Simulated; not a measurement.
# CuBiPbS3 (Aikinite): the dielectric response by several routes, part 2 of 2

How strongly does CuBiPbS3 (Aikinite) screen? Routes: perturbation theory, a sum over states and the RPA step of G0W0.

Linear response on LDA, plane waves, PAW. Known limits of the many-body steps: not at the basis limit; d shell near the gap, gap tends to lie low; no spin-orbit coupling; coarse k mesh.

So far. Step 2 (Response to a homogeneous field): One over ε∞ averages 0.06, well under the quarter of exact exchange in PBE0, which by this rule of thumb may open the gap too far. Step 3 (Independent-particle spectrum): The sum gives ε∞ = 17.19, 19.27 and 18.93 without local fields.

In doubt: one-shot GW on d or f shells is unsure (step 4), so the values of those runs are not to be relied on; the program warns that the response may not be converged on this k-mesh (step 2), which bears on dielectric and field responses.

### 3. Independent-particle spectrum (continued)

Level of this step: independent-particle optics on LDA, plane waves, PAW.

The loss function has structure finer than the step of the table below, so its rows give means over 1 eV, whole bins alone (the curve runs from 0 to 25 eV). Peaks (eV: height): xx 17.3: 2.56; yy 17.2: 2.46, 21.1: 1.82; zz 16.8: 2.39.

Independent particles, no local fields, Gaussian width 0.2 eV. Loss function against photon energy; means over each step:

| photon energy (eV) | xx | yy | zz |
| --- | --- | --- | --- |
| 1 | 0.00618 | 0.00418 | 0.00463 |
| 2 | 0.0270 | 0.0200 | 0.0250 |
| 3 | 0.0493 | 0.0439 | 0.0454 |
| 4 | 0.0706 | 0.0554 | 0.0578 |
| 5 | 0.106 | 0.105 | 0.0895 |
| 6 | 0.166 | 0.175 | 0.164 |
| 7 | 0.181 | 0.210 | 0.239 |
| 8 | 0.231 | 0.251 | 0.270 |
| 9 | 0.230 | 0.257 | 0.282 |
| 10 | 0.279 | 0.305 | 0.314 |
| 11 | 0.338 | 0.375 | 0.350 |
| 12 | 0.446 | 0.449 | 0.423 |
| 13 | 0.574 | 0.578 | 0.602 |
| 14 | 0.806 | 0.928 | 0.898 |
| 15 | 1.30 | 1.32 | 1.30 |
| 16 | 1.82 | 1.85 | 1.85 |
| 17 | 2.41 | 2.30 | 2.31 |
| 18 | 1.84 | 1.84 | 1.70 |
| 19 | 1.74 | 1.76 | 1.58 |
| 20 | 1.50 | 1.50 | 1.57 |
| 21 | 1.56 | 1.60 | 1.68 |
| 22 | 0.828 | 0.812 | 0.901 |
| 23 | 0.530 | 0.512 | 0.527 |
| 24 | 0.474 | 0.443 | 0.438 |

### 4. RPA screening from the G0W0 run

Now the one-shot GW correction: screening in the RPA, then the self-energy of the levels asked for.

This step: G0W0 on LDA, plane waves, PAW.

Contents of input.yaml:

```yaml
crystal:
  lattice:
    - [11.638, 0.0, 0.0]
    - [0.0, 4.039, 0.0]
    - [0.0, 0.0, 11.319]
  atoms:
    - { symbol: Cu, position: [0.2338, 0.25, 0.2085] }
    - { symbol: Cu, position: [0.2662, 0.75, 0.7085] }
    - { symbol: Cu, position: [0.7338, 0.25, 0.2915] }
    - { symbol: Cu, position: [0.7662, 0.75, 0.7915] }
    - { symbol: Bi, position: [0.0189, 0.25, 0.6827] }
    - { symbol: Bi, position: [0.4811, 0.75, 0.1827] }
    - { symbol: Bi, position: [0.5189, 0.25, 0.8173] }
    - { symbol: Bi, position: [0.9811, 0.75, 0.3173] }
    - { symbol: Pb, position: [0.8329, 0.25, 0.0105] }
    - { symbol: Pb, position: [0.6671, 0.75, 0.5105] }
    - { symbol: Pb, position: [0.3329, 0.25, 0.4895] }
    - { symbol: Pb, position: [0.1671, 0.75, 0.9895] }
    - { symbol: S, position: [0.716, 0.25, 0.6986] }
    - { symbol: S, position: [0.784, 0.75, 0.1986] }
    - { symbol: S, position: [0.216, 0.25, 0.8014] }
    - { symbol: S, position: [0.284, 0.75, 0.3014] }
    - { symbol: S, position: [0.0467, 0.25, 0.14] }
    - { symbol: S, position: [0.4533, 0.75, 0.64] }
    - { symbol: S, position: [0.5467, 0.25, 0.36] }
    - { symbol: S, position: [0.9533, 0.75, 0.86] }
    - { symbol: S, position: [0.3775, 0.25, 0.0559] }
    - { symbol: S, position: [0.1225, 0.75, 0.5559] }
    - { symbol: S, position: [0.8775, 0.25, 0.4441] }
    - { symbol: S, position: [0.6225, 0.75, 0.9441] }
kpoints:
  mp_grid: { grid: [2, 4, 2] }
hamiltonian:
  xc: lda
scf:
  occupations: { method: fixed }
gw:
  n_empty_bands: 1393
  ecut_chi: 110.0
  qp_bands: [v2, c2]
  qp_kpoints: band_edges
  screening: { model: contour_deformation }
```

On the command line:

```console
$ dft run input.yaml --threads 32 --pin off --max-ram 129024MiB --backend cuda --events-out ev --progress --plain --runs-dir out --devices 1 --max-vram 157GiB  # rebuilt from the run's record
```

Numbers of over 12 decimals in the logs are rounded to 6 here.

Log:

```text
GPUs: using 1 of 1 available (devices: 1).
[...]
GPU FFT provider: cuFFT
GPU libraries: cuBLAS 13.8.1, cuFFT 12.4.0, cuSOLVER 12.3.2
[...]
Crystal: 24 atoms, lattice volume = 532.060 Å³
Basis set: ecut = 420 eV, 10407 PW (Γ)
Bands: 159, of which v1, the nominal top of the filled ones, is band 132 counted from 1 (131 counted from 0)
Symmetry: 8 space group operations
[...]
k-points: 12 of 16
[...]
1   134      9.7092   -10.6117    -3.0826   -13.9893  0.7687    10.0059    10.0043  root
[...]
11   131      8.2481   -30.6413     4.8482   -25.7443  0.6758     8.1992     8.1994  root
    11   132      8.2481   -30.6413     4.8482   -25.7443  0.6758     8.1992     8.1994  root
    11   133     10.5297   -10.4361    -3.4236   -14.1856  0.7610    10.8580    10.8556  root
    11   134     10.5297   -10.4361    -3.4236   -14.1856  0.7610    10.8580    10.8556  root
[key lines of the parts left out:]
SCF converged after 9 iterations
Free energy (F): -131419.119090 eV
Fermi energy:    9.023047 eV
```

It took 94 s on 1 × NVIDIA GB200 with 32 threads of Arm Neoverse V2, shared host; peak memory 8.9 GiB.

Numbers from this step:

| Quantity | Value |
| --- | --- |
| bands summed | 1525 |
| RPA ε∞ on this mesh (eigenvalues) | 16.67, 17.48, 17.88 |
| plane waves in the screening matrix | 1403 |
| G0W0 gap on the mesh | 0.9439 eV |
| k of the valence top | 0, 0, -0.5 |
| k of the conduction bottom | 0, 0.25, 0 |
| starting gap on the mesh | 0.5953 eV |
| least direct G0W0 gap on the computed points | 1.027 eV |

The gap on the mesh goes from 0.60 eV to 0.94 eV, a correction of +0.35 eV. Between the two edge states, bare exchange in place of the xc potential would open the gap by 7.26 eV, and correlation takes back 6.92 eV.

Mean over the mesh in bins of 0.25 1/Å. Static inverse dielectric function, diagonal against length of q+G:

| length of q+G (Å⁻¹) | static inverse dielectric function, diagonal |
| --- | --- |
| 0.27 | 0.0850 |
| 0.52 | 0.145 |
| 0.79 | 0.224 |
| 1.00 | 0.291 |
| 1.25 | 0.367 |
| 1.50 | 0.446 |
| 1.75 | 0.517 |
| 2.01 | 0.586 |
| 2.26 | 0.645 |
| 2.51 | 0.697 |
| 2.76 | 0.742 |
| 3.00 | 0.780 |
| 3.25 | 0.814 |
| 3.51 | 0.845 |
| 3.75 | 0.872 |
| 4.00 | 0.895 |
| 4.25 | 0.916 |
| 4.50 | 0.932 |
| 4.75 | 0.946 |
| 5.00 | 0.957 |
| 5.25 | 0.966 |

### 5. The values together

Times are wall times on 1 × NVIDIA GB200 with 32 threads of Arm Neoverse V2, shared host, good to a factor of about two.

| method | mesh | ε∞, low | middle | high | mean | time |
| --- | --- | --- | --- | --- | --- | --- |
| perturbation theory (local fields and xc kernel) | 2×6×2 (response on 504 points) | 15.63 | 17.51 | 18.27 | 17.13 | 28 s |
| sum over states (no local fields) | 2×6×2 | 17.19 | 18.93 | 19.27 | 18.46 | 22 s |
| RPA with local fields, on the GW mesh | 2×4×2 | 16.67 | 17.48 | 17.88 | 17.34 | 94 s |

### 6. Results

| Item | Value |
| --- | --- |
| perturbation theory (local fields and xc kernel) | 15.63, 17.51, 18.27 |
| sum over states (no local fields) | 17.19, 18.93, 19.27 |
| RPA with local fields, on the GW mesh | 16.67, 17.48, 17.88 |

Mean Born effective charge: Cu1 0.94, Bi5 5.29, Pb9 4.65, S13 -3.17, S17 -3.99, S21 -3.72 e. The ε₂ (xx) has its highest peak at 2.6 eV. The loss function (xx) has its highest peak at 17.3 eV. The sum without local fields gives 18.46 in the mean against 17.13 by perturbation theory; local fields lower ε∞ and the xc kernel gives part of it back, though the sum also carries the error of its own mesh. The RPA values on the 2×4×2 mesh average 1.01 times those of perturbation theory (means 17.34 and 17.13, which can hide unlike anisotropies). Without the xc kernel RPA should lie a little lower; it lies higher here. Perturbation theory sums its response on a denser mesh of its own, so the coarser sum of the GW run is the likely cause. Ions are clamped, so the lattice part of the static constant is not in these numbers.

[Paths, hosts, dates, memory and timing lines, banners, echoed tables and standing remarks are left out of the program output.]

[Logs are printed without paths, hosts, clocks, repeated set-up lines and the standing remarks that a program may print on its own settings, such as how far it seeks lower states.]

[Runs of the session that timed out or met a known fault of the program may be left out.]

[Cells called generated may have been cut or substituted from an entry of the Crystallography Open Database or the Materials Project.]

[Hosts, paths, dates, database ids (printed as entryN), source tags and the programs' standing remarks are cut or masked in the printed files.]
